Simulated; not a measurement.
# GaN (P6_3mc): V_N, q = +1

One charge state (+1) of a vacancy in GaN (P6_3mc), run in a cell of 32 host atoms with 1 N taken out.

Program: an electronic-structure code. Level of theory: plane-wave PAW DFT, r2SCAN; relaxation and single points of a defect supercell at fixed charge in a uniform background. Results are calculated unless marked as measured.

### 1. The structure

The cell holds 31 atoms: 16 Ga and 15 N. Its edges and angles: a = 6.367 Å, b = 6.367 Å, c = 10.368 Å, α = 90.0°, β = 90.0°, γ = 120.0°. It derives from GaN (space group P6_3mc). Nearest the centre at fractional (0.333, 0.667, 0.438): Ga2 at 1.95 Å, Ga25 at 1.95 Å, Ga10 at 1.95 Å, Ga9 at 1.95 Å, N27 at 3.18 Å, N4 at 3.18 Å, N11 at 3.18 Å, N8 at 3.18 Å. The cell carries charge +1.

Coordinates:

```xyz
31
Lattice="6.3665 0.0000 0.0000 -3.1833 5.5136 0.0000 0.0000 0.0000 10.3677" Properties=species:S:1:pos:R:3 pbc="T T T"
Ga    1.5916    0.9189    2.5873
Ga    0.0000    1.8379    5.1792
N     1.5916    0.9189    4.5405
N     0.0000    1.8379    1.9486
Ga    1.5916    0.9189    7.7711
Ga    0.0000    1.8379   10.3630
N     1.5916    0.9189    9.7243
N     0.0000    1.8379    7.1324
Ga    0.0000    3.6757    2.5873
Ga   -1.5916    4.5947    5.1792
N    -1.5916    4.5947    1.9486
Ga    0.0000    3.6757    7.7711
Ga   -1.5916    4.5947   10.3630
N     0.0000    3.6757    9.7243
N    -1.5916    4.5947    7.1324
Ga    4.7749    0.9189    2.5873
Ga    3.1833    1.8379    5.1792
N     4.7749    0.9189    4.5405
N     3.1833    1.8379    1.9486
Ga    4.7749    0.9189    7.7711
Ga    3.1833    1.8379   10.3630
N     4.7749    0.9189    9.7243
N     3.1833    1.8379    7.1324
Ga    3.1833    3.6757    2.5873
Ga    1.5916    4.5947    5.1792
N     3.1833    3.6757    4.5405
N     1.5916    4.5947    1.9486
Ga    3.1833    3.6757    7.7711
Ga    1.5916    4.5947   10.3630
N     3.1833    3.6757    9.7243
N     1.5916    4.5947    7.1324
```

The host's dielectric constants go in as inputs: (5.83, 5.83, 6.02) for the electrons alone, (10.10, 10.10, 11.19) with the ions, computed on the host (DFPT, PBEsol, on the r2SCAN cell), and a cell off the functional's own equilibrium shifts the ionic part.

The cell's shortest repeat is 6.4 Å.

### 2. Relaxation, r2SCAN

Each atom starts 0.05 Å or so off its site in a random direction: a symmetric start keeps its symmetry, and would miss off-centre moves and Jahn–Teller distortions. Forces are taken on a 2×2×2 shifted mesh. The cell holds 1 electron fewer than the neutral one, with a uniform background that keeps it neutral on the whole.

qp1.relax/input.yaml

```yaml
crystal:
  lattice:
    - [6.36654509, 0.0, 0.0]
    - [-3.18327254, 5.51358978, 0.0]
    - [0.0, 0.0, 10.36766323]
  atoms:
    - { symbol: Ga, position: [0.33333333, 0.16666667, 0.24955312] }
    - { symbol: Ga, position: [0.16666667, 0.33333333, 0.49955312] }
    - { symbol: "N", position: [0.33333333, 0.16666667, 0.43794688] }
    - { symbol: "N", position: [0.16666667, 0.33333333, 0.18794688] }
    - { symbol: Ga, position: [0.33333333, 0.16666667, 0.74955312] }
    - { symbol: Ga, position: [0.16666667, 0.33333333, 0.99955312] }
    - { symbol: "N", position: [0.33333333, 0.16666667, 0.93794688] }
    - { symbol: "N", position: [0.16666667, 0.33333333, 0.68794688] }
    - { symbol: Ga, position: [0.33333333, 0.66666667, 0.24955312] }
    - { symbol: Ga, position: [0.16666667, 0.83333333, 0.49955312] }
    - { symbol: "N", position: [0.16666667, 0.83333333, 0.18794688] }
    - { symbol: Ga, position: [0.33333333, 0.66666667, 0.74955312] }
    - { symbol: Ga, position: [0.16666667, 0.83333333, 0.99955312] }
    - { symbol: "N", position: [0.33333333, 0.66666667, 0.93794688] }
    - { symbol: "N", position: [0.16666667, 0.83333333, 0.68794688] }
    - { symbol: Ga, position: [0.83333333, 0.16666667, 0.24955312] }
    - { symbol: Ga, position: [0.66666667, 0.33333333, 0.49955312] }
    - { symbol: "N", position: [0.83333333, 0.16666667, 0.43794688] }
    - { symbol: "N", position: [0.66666667, 0.33333333, 0.18794688] }
    - { symbol: Ga, position: [0.83333333, 0.16666667, 0.74955312] }
    - { symbol: Ga, position: [0.66666667, 0.33333333, 0.99955312] }
    - { symbol: "N", position: [0.83333333, 0.16666667, 0.93794688] }
    - { symbol: "N", position: [0.66666667, 0.33333333, 0.68794688] }
    - { symbol: Ga, position: [0.83333333, 0.66666667, 0.24955312] }
    - { symbol: Ga, position: [0.66666667, 0.83333333, 0.49955312] }
    - { symbol: "N", position: [0.83333333, 0.66666667, 0.43794688] }
    - { symbol: "N", position: [0.66666667, 0.83333333, 0.18794688] }
    - { symbol: Ga, position: [0.83333333, 0.66666667, 0.74955312] }
    - { symbol: Ga, position: [0.66666667, 0.83333333, 0.99955312] }
    - { symbol: "N", position: [0.83333333, 0.66666667, 0.93794688] }
    - { symbol: "N", position: [0.66666667, 0.83333333, 0.68794688] }
  host:
    repeats: [2, 2, 2]
    atoms:
      - { symbol: Ga, position: [0.66666667, 0.33333333, 0.49910624] }
      - { symbol: Ga, position: [0.33333333, 0.66666667, 0.99910624] }
      - { symbol: "N", position: [0.66666667, 0.33333333, 0.87589376] }
      - { symbol: "N", position: [0.33333333, 0.66666667, 0.37589376] }
total_charge: 1
basis:
  ecutwfc: 500
  xc_grid: 2
hamiltonian:
  xc: r2scan
  pseudopotentials: { kind: paw, paw: { folder: soft_1 } }
kpoints:
  mp_grid: { grid: [2, 2, 2], shift: [0.5, 0.5, 0.5] }
scf:
  occupations: { method: fixed }
  max_iter: 60
output:
  forces: true
  charged_corrections:
    epsilon: [5.83, 5.83, 6.02]
    static_epsilon: [10.1, 10.1, 11.19]
    defect_position: [0.333333, 0.666667, 0.437947]
relax:
  f_tol: 0.02
  max_steps: 80
  random_displacement: { amplitude: 0.05, seed: 8027 }
checkpoint:
  write: "../qp1.relax.run"
  compress: false
  write_wavefunctions: true
  write_every: 100000
```

Started as:

```
> dft run input.yaml --threads 4 --pin off --max-ram 7536MiB --backend cpu --events-out ev --progress --plain --runs-dir out
```

Numbers of over 12 decimals in the logs are rounded to 6 here.

Log:

```text
[... repeated set-up lines and file paths are left out, and long positions are rounded to six places ...]
Engine: dft, x86_64-unknown-linux-gnu
Pseudopotentials: kind: paw
Pseudopotential: Ga, paw, valence charge 13, recommended cutoff 500 eV (meta_gga), soft_1/Ga.paw
Pseudopotential: N, paw, valence charge 5, recommended cutoff 500 eV (meta_gga), soft_1/N.paw
Functional definition: r2SCAN
  parameter k0 = 0.174
  parameter k1 = 0.065
  parameter a1 = 4.9479
  exchange = r2scan_x(k0 = k0, k1 = k1, a1 = a1)
  correlation = r2scan_c
Crystal: 31 atoms, lattice volume = 363.931 Å³
Basis set: ecut = 500 eV, 9211 PW (Γ), exchange–correlation on 96×96×160 points (8 copies of the dense FFT grid, shifted against one another)
Bands: 172, of which v1, the nominal top of the filled ones, is band 141 counted from 1 (140 counted from 0)
Symmetry: 1 space group operations
k-points: 4 of 8 (time reversal used)
Non-local potential: Ga, projectors of the file, l = 0: 2, l = 1: 2, l = 2: 3, l = 3: 1
Non-local potential: N, projectors of the file, l = 0: 2, l = 1: 2, l = 2: 1
PAW form: soft (Blöchl's): semilocal exchange-correlation on the pseudo side does not see the compensation charge
PAW frozen core: Ga, regenerated for the run's functional (the file was generated under x = pbe(κ = 0.804, μ = 0.219515), c = pbe(β = 0.066725))
PAW frozen core: N, regenerated for the run's functional (the file was generated under x = pbe(κ = 0.804, μ = 0.219515), c = pbe(β = 0.066725))
PAW one-centre angular grid: Ga, 590 points (default); XC on 160 Gauss nodes
PAW one-centre angular grid: N, 302 points (default); XC on 160 Gauss nodes
Initial density: superposition of atomic densities (chi_scale 0.1, normalization cell, long waves kept (reshape's long-wave potential 0.44 eV rms))
Initial wavefunctions: pseudopotential atomic-orbital guess
Functional: x = r2scan, c = r2scan; τ floored in thin density (d = 2e-4 eV/Å³)
SCF iter   1: F=—  HF=-66453.392348 eV  |F-HF|=—  |Δ(HF+E_count)|=         —  Δρ=1.22e-1  dr2=4.04e1  dr2_τ=4.14e0  ethr=3.10e-3  ⟨swp⟩=4.0  Hψ=1798  notcnv=0  defer=108
preconditioner: auto → Resta (q_TF=auto, 2.615 Å⁻¹)  ε∞=4.3  [insulator: Δε(μ)=2.810 eV  Ē_g=17.917 eV  n_scr=110 (ndim 8)  ℏωp=32.7 eV  f_vac=0.000  ε∞_Penn≈4.3]
SCF iter   2: F=—  HF=-66444.225467 eV  |F-HF|=—  |Δ(HF+E_count)|=    9.17e0  Δρ=5.32e-2  dr2=5.56e0  dr2_τ=5.80e-1  ethr=3.10e-3  ⟨swp⟩=2.8  Hψ=1338  notcnv=0  defer=114
SCF iter   3: F=—  HF=-66444.421768 eV  |F-HF|=—  |Δ(HF+E_count)|=   1.96e-1  Δρ=1.82e-2  dr2=9.41e-1  dr2_τ=6.43e-2  ethr=1.97e-3  ⟨swp⟩=2.0  Hψ=676  notcnv=0  defer=114
SCF iter   4: F=—  HF=-66444.347000 eV  |F-HF|=—  |Δ(HF+E_count)|=   7.48e-2  Δρ=4.38e-3  dr2=4.26e-2  dr2_τ=1.61e-3  ethr=3.34e-4  ⟨swp⟩=3.0  Hψ=1152  notcnv=0  defer=116
SCF iter   5: F=—  HF=-66444.373486 eV  |F-HF|=—  |Δ(HF+E_count)|=   2.65e-2  Δρ=1.47e-3  dr2=8.16e-3  dr2_τ=9.74e-4  ethr=1.51e-5  ⟨swp⟩=2.2  Hψ=1153  notcnv=0  defer=116
SCF iter   6: F=—  HF=-66444.370631 eV  |F-HF|=—  |Δ(HF+E_count)|=   2.86e-3  Δρ=3.95e-4  dr2=5.62e-4  dr2_τ=3.41e-5  ethr=2.89e-6  ⟨swp⟩=2.0  Hψ=1240  notcnv=0  defer=116
SCF iter   7: F=—  HF=-66444.370871 eV  |F-HF|=—  |Δ(HF+E_count)|=   2.40e-4  Δρ=1.37e-4  dr2=6.21e-5  dr2_τ=4.55e-6  ethr=1.99e-7  ⟨swp⟩=2.0  Hψ=1144  notcnv=0  defer=116
SCF iter   8: F=—  HF=-66444.370890 eV  |F-HF|=—  |Δ(HF+E_count)|=   1.96e-5  Δρ=6.59e-5  dr2=1.35e-5  dr2_τ=1.67e-6  ethr=3.55e-9  ⟨swp⟩=4.2  Hψ=2397  notcnv=0
SCF iter   9: F=-66444.370885 eV  HF=-66444.370885 eV  |F-HF|=7.51e-8  |Δ(HF+E_count)|=   4.93e-6  Δρ=1.60e-5  dr2=9.12e-7  dr2_τ=3.86e-8  ethr=3.55e-9  ⟨swp⟩=4.0  Hψ=2185  notcnv=0
SCF 1 converged in 9 iterations: F = -66444.370885 eV  dr2 = 9.12e-7
  greatest PAW one-centre occupation: 0.994 electrons in one spin orbital (limit 2), on the Ga atom at site 23 (counted from 0), in its partial waves of l = 2
relax step   1: F+E_penalty+E_count = -66444.37088540 eV  Δ(F+E_penalty+E_count) = +0.000e0 eV  max|allowed force component| = 1.731e0 eV/Å  Δτ_max = 0.0000 Å  (9 SCF iters, dr2 threshold 1.00e-5 eV, accepted)
[... the SCF cycles and remarks between the steps are left out from here to the last step ...]
relax step   2: F+E_penalty+E_count = -66444.99342874 eV  Δ(F+E_penalty+E_count) = -6.225e-1 eV  max|allowed force component| = 8.120e-1 eV/Å  Δτ_max = 0.1111 Å  (6 SCF iters, dr2 threshold 1.00e-4 eV, accepted)
relax step   3: F+E_penalty+E_count = -66445.17585827 eV  Δ(F+E_penalty+E_count) = -1.824e-1 eV  max|allowed force component| = 1.067e-1 eV/Å  Δτ_max = 0.0435 Å  (6 SCF iters, dr2 threshold 4.12e-5 eV, accepted)
relax step   4: F+E_penalty+E_count = -66445.17906258 eV  Δ(F+E_penalty+E_count) = -3.204e-3 eV  max|allowed force component| = 2.635e-2 eV/Å  Δτ_max = 0.0395 Å  (7 SCF iters, dr2 threshold 7.11e-7 eV, accepted)
relax step   5: F+E_penalty+E_count = -66445.17931532 eV  Δ(F+E_penalty+E_count) = -2.527e-4 eV  max|allowed force component| = 2.428e-2 eV/Å  Δτ_max = 0.0233 Å  (8 SCF iters, accepted)
SCF iter   1: F=—  HF=-66445.176397 eV  |F-HF|=—  |Δ(HF+E_count)|=         —  Δρ=1.84e-3  dr2=5.05e-3  dr2_τ=7.77e-3  ethr=2.25e-5  ⟨swp⟩=5.0  Hψ=1578  notcnv=0  defer=116
SCF iter   2: F=—  HF=-66445.179654 eV  |F-HF|=—  |Δ(HF+E_count)|=   3.26e-3  Δρ=9.19e-4  dr2=9.38e-4  dr2_τ=1.59e-5  ethr=1.79e-6  ⟨swp⟩=2.5  Hψ=1326  notcnv=0  defer=116
SCF iter   3: F=—  HF=-66445.179705 eV  |F-HF|=—  |Δ(HF+E_count)|=   5.14e-5  Δρ=1.58e-4  dr2=5.48e-5  dr2_τ=4.31e-6  ethr=3.33e-7  ⟨swp⟩=2.0  Hψ=1146  notcnv=0  defer=116
SCF iter   4: F=—  HF=-66445.179592 eV  |F-HF|=—  |Δ(HF+E_count)|=   1.13e-4  Δρ=6.17e-5  dr2=1.20e-5  dr2_τ=1.31e-6  ethr=1.94e-8  ⟨swp⟩=2.0  Hψ=1144  notcnv=0  defer=108
SCF iter   5: F=—  HF=-66445.179591 eV  |F-HF|=—  |Δ(HF+E_count)|=   4.25e-7  Δρ=2.56e-5  dr2=2.02e-6  dr2_τ=9.68e-8  ethr=4.27e-9  ⟨swp⟩=2.0  Hψ=1144  notcnv=0  defer=108
SCF iter   6: F=—  HF=-66445.179591 eV  |F-HF|=—  |Δ(HF+E_count)|=   1.22e-7  Δρ=6.72e-6  dr2=1.48e-7  dr2_τ=7.76e-9  ethr=7.15e-10  ⟨swp⟩=2.0  Hψ=1142  notcnv=0  defer=109
SCF iter   7: F=-66445.179591 eV  HF=-66445.179591 eV  |F-HF|=1.17e-8  |Δ(HF+E_count)|=   1.04e-7  Δρ=3.81e-6  dr2=4.20e-8  dr2_τ=5.15e-9  ethr=3.55e-11  ⟨swp⟩=4.0  Hψ=2379  notcnv=0
SCF 6 converged in 7 iterations: F = -66445.179591 eV  dr2 = 4.20e-8
relax step   6: F+E_penalty+E_count = -66445.17959139 eV  Δ(F+E_penalty+E_count) = -2.761e-4 eV  max|allowed force component| = 1.241e-2 eV/Å  Δτ_max = 0.0139 Å  (7 SCF iters, accepted)
NSCF: frozen V_eff on 4 k-points
the band table was solved once a step of the walk had ended and its energy, with any forces and stress, was formed, with the checks that follow a solve (3022 applications of the Hamiltonian). They found nothing against the state; [...]
iter 1 solved again at ethr=1.49e-11 eV; its pass at ethr=3.10e-3 eV (dr2=4.20e-8 eV) is discarded
SCF iter   1: F=—  HF=-66445.179591 eV  |F-HF|=—  |Δ(HF+E_count)|=         —  Δρ=3.81e-6  dr2=4.20e-8  dr2_τ=5.15e-9  ethr=1.49e-11  ⟨swp⟩=1.0  Hψ=1912  notcnv=0
SCF iter   2: F=-66445.179591 eV  HF=-66445.179591 eV  |F-HF|=7.51e-9  |Δ(HF+E_count)|=   4.80e-9  Δρ=1.83e-6  dr2=8.44e-9  dr2_τ=9.00e-10  ethr=1.49e-11  ⟨swp⟩=4.0  Hψ=1898  notcnv=0
SCF 7 converged in 2 iterations: F = -66445.179591 eV  dr2 = 8.44e-9
NSCF: frozen V_eff on 4 k-points
the band table was solved once a step of the walk had ended and its energy, with any forces and stress, was formed, with the checks that follow a solve (2205 applications of the Hamiltonian). They found nothing against the state; [...]
SCF converged after 2 iterations
Free energy (F): -66445.179591 eV
Harris-Foulkes:  -66445.179591 eV  (|F-HF|=7.51e-9)
Internal energy: -66445.179591 eV  (E = F + TS)
E sigma→0 (E₀):  -66445.179591 eV
Fermi energy:    9.251736 eV
--- Per-component energies (eV) ---
  E_band       = -321.586770
  E_kinetic    = 3699.902010
  E_local      = -22938.181809  (includes V_loc(G=0)·N_el)
  E_nonlocal   = -888.051186
  E_hartree    = 14514.979690
  E_xc         = -1782.292165
  E_vxc        = -2139.370505  (∫ρ·V_xc dr)
  E_paw        = -34126.512192  (= ΣΔE_a)
  E_vpaw       = -7202.286567  (= ΣTr[D̂ρ^β])
  E_aug_tail   = 0.000403  (compensation charges beyond the density's cutoff)
  E_vtau       = 116.441631  (kinetic-family band-sum trace: ∫τ·v_τ [+ j·A + Jᵃ·Aᵃ] dr)
  E_ewald      = -24914.131825
  E_core_change = -10.892517  (= ΣΔE_core)
  E_smearing   = -0.000000  (= −TS)
  E_closure    = 0.000000  (closes the sum)
  E_deformation_potential = 17.792242  (in the stress; not in F)
  Σ components = -66445.179591   (vs F -66445.179591, Δ=0.00e0)
--- Forces (eV/Å), atoms counted from 1 ---
  atom   1  Ga    -0.00041095     0.00597312    -0.00044049
  atom   2  Ga    -0.00382639    -0.00627118    -0.00329329
  atom   3  N      0.00509662    -0.01239494     0.00361582
  atom   4  N     -0.00023876     0.00771755     0.01078783
  atom   5  Ga    -0.00159892     0.00244594     0.00645304
  atom   6  Ga     0.00148138    -0.00286231     0.00437872
  atom   7  N      0.00021236    -0.00002641    -0.00063378
  atom   8  N      0.00154950     0.01007627    -0.01016334
  atom   9  Ga     0.00138659     0.00564427    -0.00891450
  atom  10  Ga    -0.00987725    -0.00845295    -0.00274492
  atom  11  N     -0.00173220    -0.00267736     0.00123103
  atom  12  Ga     0.00124763    -0.00719153     0.00658995
  atom  13  Ga     0.00129487    -0.00000726    -0.00204471
  atom  14  N     -0.00052492     0.00489677    -0.00284840
  atom  15  N      0.00063275     0.00313854    -0.00005773
  atom  16  Ga     0.00140841     0.00647011     0.00115763
  atom  17  Ga    -0.00014416    -0.00160493     0.00003305
  atom  18  N     -0.00042081    -0.00630553     0.00378779
  atom  19  N     -0.00123297     0.00171415     0.00047268
  atom  20  Ga     0.00175516     0.00304643     0.00412232
  atom  21  Ga    -0.00016871    -0.00228551     0.00114510
  atom  22  N     -0.00070019     0.00022093     0.00039522
  atom  23  N      0.00058527     0.00467933    -0.00168959
  atom  24  Ga     0.00133136     0.00654223    -0.01055494
  atom  25  Ga     0.00576371    -0.00447558     0.00410768
  atom  26  N     -0.00586676    -0.00572655    -0.00055793
  atom  27  N      0.00019622    -0.00193489     0.00143741
  atom  28  Ga    -0.00040988    -0.00632517     0.00291762
  atom  29  Ga     0.00002423    -0.00109753    -0.00259346
  atom  30  N      0.00007375     0.00307164    -0.00518153
  atom  31  N      0.00327125     0.00439555     0.00239879
  max |Σ_I F_I| component: 3.31e-3 eV/Å
--- Charged-cell corrections in eV (Makov–Payne, q = +1.000 e, ε = [10.100, 10.100, 11.190]) ---
  F (periodic)     = -66445.179591  (uncorrected; the corrections below are reported, never added to it)
  E_corr1          = +0.249184  (monopole, q²α_M/2ε̄L, of the cell on which ε is isotropic)
  F Makov-Payne    = -66444.930407  (F + E_corr1; no measured alignment; for a localised charge, not one spread in a band: unchecked)
  no potential alignment in this run, which stands beside a crystal: run the host's input off dft write-host-input, and read the two finished runs by dft place-levels (neither reads a slab, a wire or a sheet, whose cell leaves a vacuum)
--- Band table (eV) ---
  k-point 0: bands = ["-7.1226", "-6.9004", "-6.8607", "-6.7746", [... 164 left out ...] "18.0423", "18.0779", "18.1119", "18.1845"]
  k-point 1: bands = ["-7.1226", "-6.9006", "-6.8608", "-6.7742", [... 164 left out ...] "18.0420", "18.0785", "18.1115", "18.1846"]
  [... further k-points left out ...]
--- Relaxed structure (6 steps of the walk, 6 accepted, 0 SCFs on fresh bases) ---
  F+E_penalty+E_count = -66445.17959139 eV   max|allowed force component| = 1.241e-2 eV/Å
  atoms:
    - { symbol: Ga, position: [0.337849, 0.170277, 0.248267] }
    - { symbol: Ga, position: [0.168287, 0.331694, 0.501043] }
    - { symbol: N, position: [0.338238, 0.170053, 0.437006] }
    - { symbol: N, position: [0.169061, 0.335670, 0.189161] }
    - { symbol: Ga, position: [0.337201, 0.169734, 0.749544] }
    - { symbol: Ga, position: [0.169203, 0.335195, 0.998011] }
    - { symbol: N, position: [0.335787, 0.168869, 0.937631] }
    - { symbol: N, position: [0.169727, 0.337102, 0.686930] }
    - { symbol: Ga, position: [0.335261, 0.669230, 0.240878] }
    - { symbol: Ga, position: [0.170206, 0.836130, 0.499974] }
    - { symbol: N, position: [0.168631, 0.836273, 0.189045] }
    - { symbol: Ga, position: [0.335697, 0.669449, 0.750560] }
    - { symbol: Ga, position: [0.168977, 0.836009, 0.998033] }
    - { symbol: N, position: [0.335940, 0.669010, 0.938432] }
    - { symbol: N, position: [0.169743, 0.835457, 0.686480] }
    - { symbol: Ga, position: [0.834903, 0.169877, 0.248548] }
    - { symbol: Ga, position: [0.670376, 0.335614, 0.501005] }
    - { symbol: N, position: [0.836502, 0.169411, 0.437256] }
    - { symbol: N, position: [0.669289, 0.335672, 0.187270] }
    - { symbol: Ga, position: [0.835073, 0.169818, 0.749735] }
    - { symbol: Ga, position: [0.669447, 0.335611, 0.998581] }
    - { symbol: N, position: [0.836255, 0.168587, 0.937747] }
    - { symbol: N, position: [0.669281, 0.335915, 0.687769] }
    - { symbol: Ga, position: [0.834622, 0.667027, 0.248418] }
    - { symbol: Ga, position: [0.674227, 0.837626, 0.500922] }
    - { symbol: N, position: [0.836214, 0.667796, 0.437101] }
    - { symbol: N, position: [0.668942, 0.835628, 0.189376] }
    - { symbol: Ga, position: [0.835424, 0.668085, 0.749543] }
    - { symbol: Ga, position: [0.669726, 0.835720, 0.998191] }
    - { symbol: N, position: [0.836103, 0.669255, 0.937663] }
    - { symbol: N, position: [0.667824, 0.835260, 0.686773] }
```

The job ended after 61 s (4 threads of Intel Xeon at 2.60GHz (Ice Lake), shared host; peak memory 2.1 GiB).

Step by step:

| step | energy less that of the first step (eV) | largest force component (eV/Å) |
| --- | --- | --- |
| 1 | 0.0000 | 1.7310 |
| 2 | -0.6225 | 0.8120 |
| 3 | -0.8050 | 0.1067 |
| 4 | -0.8082 | 0.0263 |
| 5 | -0.8084 | 0.0243 |
| 6 | -0.8087 | 0.0124 |

The atoms that moved most (Å, from the sites as typed, ahead of the random displacement, the mean shift of all atoms taken out):

| atom | dx | dy | dz | length |
| --- | --- | --- | --- | --- |
| Ga9 | -0.006 | 0.001 | -0.085 | 0.085 |
| Ga25 | 0.024 | 0.011 | 0.019 | 0.033 |
| Ga2 | 0.005 | -0.022 | 0.021 | 0.031 |
| Ga17 | 0.006 | -0.001 | 0.020 | 0.021 |
| N27 | -0.003 | 0.000 | 0.020 | 0.020 |
| N11 | -0.007 | 0.003 | 0.016 | 0.018 |
| N4 | -0.003 | 0.000 | 0.018 | 0.018 |
| Ga12 | -0.004 | 0.002 | 0.016 | 0.016 |

The relaxed structure:

```xyz
31
Lattice="6.3665 0.0000 0.0000 -3.1833 5.5136 0.0000 0.0000 0.0000 10.3677" Properties=species:S:1:pos:R:3 pbc="T T T"
Ga    1.6089    0.9388    2.5739
Ga    0.0155    1.8288    5.1946
N     1.6121    0.9376    4.5307
N     0.0078    1.8507    1.9612
Ga    1.6065    0.9358    7.7710
Ga    0.0102    1.8481   10.3470
N     1.6002    0.9311    9.7210
N     0.0075    1.8586    7.1219
Ga    0.0041    3.6899    2.4973
Ga   -1.5780    4.6101    5.1836
N    -1.5885    4.6109    1.9600
Ga    0.0062    3.6911    7.7816
Ga   -1.5854    4.6094   10.3473
N     0.0091    3.6886    9.7293
N    -1.5788    4.6064    7.1172
Ga    4.7747    0.9366    2.5769
Ga    3.1996    1.8504    5.1943
N     4.7863    0.9341    4.5333
N     3.1925    1.8508    1.9416
Ga    4.7760    0.9363    7.7730
Ga    3.1937    1.8504   10.3529
N     4.7874    0.9295    9.7222
N     3.1917    1.8521    7.1306
Ga    3.1903    3.6777    2.5755
Ga    1.6261    4.6183    5.1934
N     3.1980    3.6820    4.5317
N     1.5988    4.6073    1.9634
Ga    3.1921    3.6835    7.7710
Ga    1.6035    4.6078   10.3489
N     3.1927    3.6900    9.7214
N     1.5929    4.6053    7.1202
```

The largest force component ends at 0.0124 eV/Å, within the tolerance of 0.02 eV/Å. The energy fell by 0.81 eV, counted from the randomly displaced start.

The atoms nearest to the centre after the run:

| atom | distance (Å) |
| --- | --- |
| Ga10 | 1.943 |
| Ga2 | 1.959 |
| Ga25 | 1.990 |
| Ga9 | 2.043 |
| N8 | 3.157 |
| N4 | 3.160 |
| N15 | 3.162 |
| N18 | 3.164 |
| N26 | 3.169 |
| N31 | 3.171 |
| N11 | 3.171 |
| N27 | 3.173 |
| N3 | 3.177 |

[end of part 1 of 2]

[Logs are printed without paths, hosts, clocks, repeated set-up lines and the standing remarks that a program may print on its own settings, such as how far it seeks lower states.]

[Hosts, paths, dates, database ids (printed as entryN), source tags and the programs' standing remarks are cut or masked in the printed files.]

[A defect's name tells the site on which it was built; relaxed atoms can leave that site.]

[For some hosts the program warned that the k-mesh of the response run may be too coarse for force constants and the static dielectric constant; such warnings are not shown here.]
